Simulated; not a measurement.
# NdCoAsO: which magnetic order is lowest, part 2 of 2

A self-consistent run ends on one state, which hangs on the start. Several orders of NdCoAsO are therefore started and their energies compared.

Plane-wave spin-polarised DFT; first run at PBE with U = 6 eV on Nd f; each input names its own settings.

So far. Step 7 (Run 6 (antiferro q=(0,0,1/2) +−+−+−+−)): The run ends antiferromagnetic, with moments up to 2.88 μB, 0.0687 meV an atom below the first run in free energy. Step 8 (Run 7 (ferro ++++)): The run ends ferromagnetic, with moments up to 2.88 μB.

In doubt: a part-filled 4f shell, where there is one, can sit in one of many states (steps 9, 10, 11), so energies may not be the lowest and differences between runs may mislead; warnings of the run leave room for a lower electronic state (step 10), so energies may not be the lowest and differences between runs may mislead.

## 9. Run 8 (antiferro q=(1/2,1/2,0) +−+−+−+−)

The same order again, its shells started from the orbital state of the lowest run.

Input file input.yaml:

```yaml
crystal:
  lattice:
    - [8.131332, 0.0, 0.0]
    - [4.065666, 4.065666, 0.0]
    - [0.0, 0.0, 8.066284]
  atoms:
    - { symbol: Nd, position: [0.75, 0.5, 0.854767], spin: 3.0 }
    - { symbol: Nd, position: [0.25, 0.5, 0.854767], spin: -3.0 }
    - { symbol: Nd, position: [0.25, 0.0, 0.145233], spin: 3.0 }
    - { symbol: Nd, position: [0.75, 0.0, 0.145233], spin: -3.0 }
    - { symbol: Co, position: [0.0, 0.5, 0.5], spin: 2.0 }
    - { symbol: Co, position: [0.5, 0.5, 0.5], spin: -2.0 }
    - { symbol: Co, position: [0.0, 0.0, 0.5], spin: 2.0 }
    - { symbol: Co, position: [0.5, 0.0, 0.5], spin: -2.0 }
    - { symbol: As, position: [0.75, 0.5, 0.364] }
    - { symbol: As, position: [0.25, 0.5, 0.364] }
    - { symbol: As, position: [0.25, 0.0, 0.636] }
    - { symbol: As, position: [0.75, 0.0, 0.636] }
    - { symbol: O, position: [0.0, 0.5, 0.0] }
    - { symbol: O, position: [0.5, 0.5, 0.0] }
    - { symbol: O, position: [0.0, 0.0, 0.0] }
    - { symbol: O, position: [0.5, 0.0, 0.0] }
magnetization:
  spin_polarized: true
kpoints:
  mp_grid: { grid: [4, 8, 4] }
hamiltonian:
  xc: pbe
  hubbard:
    occupation_matrices:
      a0_more:
        matrix:
          - [0.2892, 0.0, 0.0, 0.0, 0.4404, 0.0, 0.0]
          - [0.0, 0.5592, 0.4259, 0.0, 0.0, -0.2075, -0.1174]
          - [0.0, 0.4259, 0.5592, 0.0, 0.0, 0.1174, 0.2075]
          - [0.0, 0.0, 0.0, 0.0285, 0.0, 0.0, 0.0]
          - [0.4404, 0.0, 0.0, 0.0, 0.7171, 0.0, 0.0]
          - [0.0, -0.2075, 0.1174, 0.0, 0.0, 0.4471, 0.4232]
          - [0.0, -0.1174, 0.2075, 0.0, 0.0, 0.4232, 0.4471]
      a0_less:
        matrix:
          - [0.0099, 0.0, 0.0, 0.0, -0.0005, 0.0, 0.0]
          - [0.0, 0.0083, -0.0004, 0.0, 0.0, -0.0011, 0.0001]
          - [0.0, -0.0004, 0.0083, 0.0, 0.0, -0.0001, 0.0011]
          - [0.0, 0.0, 0.0, 0.0216, 0.0, 0.0, 0.0]
          - [-0.0005, 0.0, 0.0, 0.0, 0.0098, 0.0, 0.0]
          - [0.0, -0.0011, -0.0001, 0.0, 0.0, 0.012, -0.0006]
          - [0.0, 0.0001, 0.0011, 0.0, 0.0, -0.0006, 0.012]
      a1_more:
        matrix:
          - [0.2892, 0.0, 0.0, 0.0, 0.4404, 0.0, 0.0]
          - [0.0, 0.5592, 0.4259, 0.0, 0.0, -0.2075, -0.1174]
          - [0.0, 0.4259, 0.5592, 0.0, 0.0, 0.1174, 0.2075]
          - [0.0, 0.0, 0.0, 0.0285, 0.0, 0.0, 0.0]
          - [0.4404, 0.0, 0.0, 0.0, 0.7171, 0.0, 0.0]
          - [0.0, -0.2075, 0.1174, 0.0, 0.0, 0.4471, 0.4232]
          - [0.0, -0.1174, 0.2075, 0.0, 0.0, 0.4232, 0.4471]
      a1_less:
        matrix:
          - [0.0099, 0.0, 0.0, 0.0, -0.0005, 0.0, 0.0]
          - [0.0, 0.0083, -0.0004, 0.0, 0.0, -0.0011, 0.0001]
          - [0.0, -0.0004, 0.0083, 0.0, 0.0, -0.0001, 0.0011]
          - [0.0, 0.0, 0.0, 0.0216, 0.0, 0.0, 0.0]
          - [-0.0005, 0.0, 0.0, 0.0, 0.0098, 0.0, 0.0]
          - [0.0, -0.0011, -0.0001, 0.0, 0.0, 0.012, -0.0006]
          - [0.0, 0.0001, 0.0011, 0.0, 0.0, -0.0006, 0.012]
    sites:
      - { site: 0, l: f, u_eff: 6.0, starting_ns: [{ spin: up, occupation_matrix: a0_more }, { spin: down, occupation_matrix: a0_less }] }
      - { site: 1, l: f, u_eff: 6.0, starting_ns: [{ spin: up, occupation_matrix: a0_less }, { spin: down, occupation_matrix: a0_more }] }
      - { site: 2, l: f, u_eff: 6.0, starting_ns: [{ spin: up, occupation_matrix: a1_more }, { spin: down, occupation_matrix: a1_less }] }
      - { site: 3, l: f, u_eff: 6.0, starting_ns: [{ spin: up, occupation_matrix: a1_less }, { spin: down, occupation_matrix: a1_more }] }
scf:
  occupations: { method: fermi_dirac, width: 0.1 }
  lower_state_search: "off"
checkpoint:
  write: ground.run
  compress: false
  write_wavefunctions: false
  write_every: 100000
```

Started as:

```bash
> dft run input.yaml --threads 4 --pin off --max-ram 8192MiB --backend cpu --events-out ev --progress --plain --runs-dir out
```

Elapsed: 70 s, on 4 threads of Arm Neoverse V2, shared host; peak memory 3 GiB; 4.6 min of CPU time.

The run ends antiferromagnetic, with moments up to 2.88 μB, 3.76 meV an atom above the first run in free energy.

It ends on the same state as the earlier run of this order.

## 10. Start 9: antiferro +−+−

An open shell under U can end in several orbital states, so this order is run again from the occupation matrices of the lowest run so far.

input.yaml: that of step 9 with these lines changed.

```diff
@@ -2,22 +2,14 @@
   lattice:
-    - [8.131332, 0.0, 0.0]
-    - [4.065666, 4.065666, 0.0]
+    - [4.065666, 0.0, 0.0]
+    - [0.0, 4.065666, 0.0]
     - [0.0, 0.0, 8.066284]
   atoms:
-    - { symbol: Nd, position: [0.75, 0.5, 0.854767], spin: 3.0 }
-    - { symbol: Nd, position: [0.25, 0.5, 0.854767], spin: -3.0 }
-    - { symbol: Nd, position: [0.25, 0.0, 0.145233], spin: 3.0 }
-    - { symbol: Nd, position: [0.75, 0.0, 0.145233], spin: -3.0 }
-    - { symbol: Co, position: [0.0, 0.5, 0.5], spin: 2.0 }
-    - { symbol: Co, position: [0.5, 0.5, 0.5], spin: -2.0 }
-    - { symbol: Co, position: [0.0, 0.0, 0.5], spin: 2.0 }
-    - { symbol: Co, position: [0.5, 0.0, 0.5], spin: -2.0 }
-    - { symbol: As, position: [0.75, 0.5, 0.364] }
-    - { symbol: As, position: [0.25, 0.5, 0.364] }
-    - { symbol: As, position: [0.25, 0.0, 0.636] }
-    - { symbol: As, position: [0.75, 0.0, 0.636] }
-    - { symbol: O, position: [0.0, 0.5, 0.0] }
+    - { symbol: Nd, position: [0.0, 0.5, 0.854767], spin: 3.0 }
+    - { symbol: Nd, position: [0.5, 0.0, 0.145233], spin: -3.0 }
+    - { symbol: Co, position: [0.5, 0.5, 0.5], spin: 2.0 }
+    - { symbol: Co, position: [0.0, 0.0, 0.5], spin: -2.0 }
+    - { symbol: As, position: [0.0, 0.5, 0.364] }
+    - { symbol: As, position: [0.5, 0.0, 0.636] }
     - { symbol: O, position: [0.5, 0.5, 0.0] }
     - { symbol: O, position: [0.0, 0.0, 0.0] }
-    - { symbol: O, position: [0.5, 0.0, 0.0] }
 magnetization:
@@ -25,3 +17,3 @@
 kpoints:
-  mp_grid: { grid: [4, 8, 4] }
+  mp_grid: { grid: [8, 8, 4] }
 hamiltonian:
@@ -68,5 +60,3 @@
       - { site: 0, l: f, u_eff: 6.0, starting_ns: [{ spin: up, occupation_matrix: a0_more }, { spin: down, occupation_matrix: a0_less }] }
-      - { site: 1, l: f, u_eff: 6.0, starting_ns: [{ spin: up, occupation_matrix: a0_less }, { spin: down, occupation_matrix: a0_more }] }
-      - { site: 2, l: f, u_eff: 6.0, starting_ns: [{ spin: up, occupation_matrix: a1_more }, { spin: down, occupation_matrix: a1_less }] }
-      - { site: 3, l: f, u_eff: 6.0, starting_ns: [{ spin: up, occupation_matrix: a1_less }, { spin: down, occupation_matrix: a1_more }] }
+      - { site: 1, l: f, u_eff: 6.0, starting_ns: [{ spin: up, occupation_matrix: a1_less }, { spin: down, occupation_matrix: a1_more }] }
 scf:
```

Elapsed: 2.1 min, on 4 threads; peak memory 1.8 GiB; 8.1 min of CPU time.

The run ends antiferromagnetic, with moments up to 2.88 μB; some typed moments fell under 0.15 μB, 4.34 meV an atom above the first run in free energy.

It ends on the same state as the earlier run of this order.

## 11. Order 10, typed as antiferro q=(0,0,1/2) +−−++−−+

An open shell under U can end in several orbital states, so this order is run again from the occupation matrices of the lowest run so far.

input.yaml: that of step 10 with these lines changed.

```diff
@@ -4,12 +4,20 @@
     - [0.0, 4.065666, 0.0]
-    - [0.0, 0.0, 8.066284]
+    - [0.0, 0.0, 16.132568]
   atoms:
-    - { symbol: Nd, position: [0.0, 0.5, 0.854767], spin: 3.0 }
-    - { symbol: Nd, position: [0.5, 0.0, 0.145233], spin: -3.0 }
-    - { symbol: Co, position: [0.5, 0.5, 0.5], spin: 2.0 }
-    - { symbol: Co, position: [0.0, 0.0, 0.5], spin: -2.0 }
-    - { symbol: As, position: [0.0, 0.5, 0.364] }
-    - { symbol: As, position: [0.5, 0.0, 0.636] }
+    - { symbol: Nd, position: [0.0, 0.5, 0.4273835], spin: 3.0 }
+    - { symbol: Nd, position: [0.0, 0.5, 0.9273835], spin: -3.0 }
+    - { symbol: Nd, position: [0.5, 0.0, 0.0726165], spin: -3.0 }
+    - { symbol: Nd, position: [0.5, 0.0, 0.5726165], spin: 3.0 }
+    - { symbol: Co, position: [0.5, 0.5, 0.25], spin: 2.0 }
+    - { symbol: Co, position: [0.5, 0.5, 0.75], spin: -2.0 }
+    - { symbol: Co, position: [0.0, 0.0, 0.25], spin: -2.0 }
+    - { symbol: Co, position: [0.0, 0.0, 0.75], spin: 2.0 }
+    - { symbol: As, position: [0.0, 0.5, 0.182] }
+    - { symbol: As, position: [0.0, 0.5, 0.682] }
+    - { symbol: As, position: [0.5, 0.0, 0.318] }
+    - { symbol: As, position: [0.5, 0.0, 0.818] }
     - { symbol: O, position: [0.5, 0.5, 0.0] }
+    - { symbol: O, position: [0.5, 0.5, 0.5] }
     - { symbol: O, position: [0.0, 0.0, 0.0] }
+    - { symbol: O, position: [0.0, 0.0, 0.5] }
 magnetization:
@@ -17,3 +25,3 @@
 kpoints:
-  mp_grid: { grid: [8, 8, 4] }
+  mp_grid: { grid: [8, 8, 2] }
 hamiltonian:
@@ -60,3 +68,5 @@
       - { site: 0, l: f, u_eff: 6.0, starting_ns: [{ spin: up, occupation_matrix: a0_more }, { spin: down, occupation_matrix: a0_less }] }
-      - { site: 1, l: f, u_eff: 6.0, starting_ns: [{ spin: up, occupation_matrix: a1_less }, { spin: down, occupation_matrix: a1_more }] }
+      - { site: 1, l: f, u_eff: 6.0, starting_ns: [{ spin: up, occupation_matrix: a0_less }, { spin: down, occupation_matrix: a0_more }] }
+      - { site: 2, l: f, u_eff: 6.0, starting_ns: [{ spin: up, occupation_matrix: a1_less }, { spin: down, occupation_matrix: a1_more }] }
+      - { site: 3, l: f, u_eff: 6.0, starting_ns: [{ spin: up, occupation_matrix: a1_more }, { spin: down, occupation_matrix: a1_less }] }
 scf:
```

Run time: 91 s. Hardware: 4 threads; peak memory 4 GiB; 6 min of CPU time.

The run ends antiferromagnetic, with moments up to 2.88 μB; some typed moments fell under 0.15 μB, 4.41 meV an atom above the first run in free energy.

It ends on the same state as the earlier run of this order.

## 12. Energies of the orders

Lowest of the starts tried; no proof of the ground state; «order kept» is no where a typed moment turned over or fell under 0.15 μB. Ranking, by row:

```csv
typed order,final state,order kept,energy over the lowest (meV an atom),energy (meV a magnetic atom),largest moment (μB),net moment (μB a cell),atoms
"antiferro q=(0,0,1/2) +-+-+-+-",antiferromagnetic,yes,0,0,2.878,0,16
ferro ++++,ferromagnetic,yes,0.069,0.137,2.879,7.08,8
"antiferro q=(1/2,1/2,0) +-+-+-+-",antiferromagnetic,yes,3.83,7.661,2.879,0,16
antiferro +-+-,antiferromagnetic,no,4.411,8.823,2.878,0,8
"antiferro q=(0,0,1/2) +--++--+",antiferromagnetic,no,4.478,8.955,2.878,0,16
```

## 13. Results

```json
{
 "lowest state found": "antiferromagnetic (typed antiferro q=(0,0,1/2) +−+−+−+−)",
 "largest site moment in that state": "2.88 μB",
 "net moment a cell in that state": "0 μB",
 "next state": "ferromagnetic, 0.137 meV a magnetic atom higher"
}
```

**Reading.** Of the runs that finished, the antiferromagnetic state from the start «antiferro q=(0,0,1/2) +−+−+−+−» lies lowest, with moments up to 2.88 μB, 0.14 meV a magnetic atom below the next, a ferromagnetic state. The two lowest states lie so close that the mesh, the functional or spin–orbit coupling could swap them. 2 of 5 starts lost or turned typed moments, so their energies belong to the state reached, not the one typed. Not in the ranking, since the run did not finish: «antiferro q=(0,1/2,1/2) +−+−+−+−».

Caveats: Only free energies at a smearing of 0.1 eV are compared; with states at the Fermi level the differences shift at zero width. Only 5 distinct collinear end states were compared; further patterns, canted and longer-period orders are not in the ranking. Computed site moments are spin alone, inside a sphere; measured ones hold the orbital part as well. The cell is a computed entry of a database, at its computed volume; whether it is the phase that this substance takes at low temperature was not checked, so the results belong to this structure alone. The program's own search for lower states was off in the run that this rests on. This state has no gap, for one spin at least. Whether the real crystal is a metal was not checked: correlation or a distortion that this level or cell lacks can open a gap in such compounds, and a U can create order in a metal. Open f shells have many stationary orbital fillings and no spin–orbit coupling acts here, so the state need not be the lowest and spin-only moments miss the orbital part.

Computed beside measured:

```
        quantity  measured  PBE with U = 6 eV on Nd f
moment (Co) (μB)      0.26            0.53 (+103.6 %)
moment (Nd) (μB)      1.39            2.88 (+107.1 %)
```

Measured values from arxiv:1001.2713 (2010).

How well it matches: The moment is off by +103.6 %. The moment is off by +107.1 %. No cell relaxation is part of this session.

[Logs and program files are shortened in this print: banners, set-up blocks, solver, clock and traceback lines can be left out without a mark of their own.]

[Logs are printed without paths, hosts, clocks, repeated set-up lines and the standing remarks that a program may print on its own settings, such as how far it seeks lower states.]

[Hosts, paths, dates, database ids (printed as entryN), source tags and the programs' standing remarks are cut or masked in the printed files.]

[Where a cell is said to come from a database of computed structures, the database is the Materials Project.]
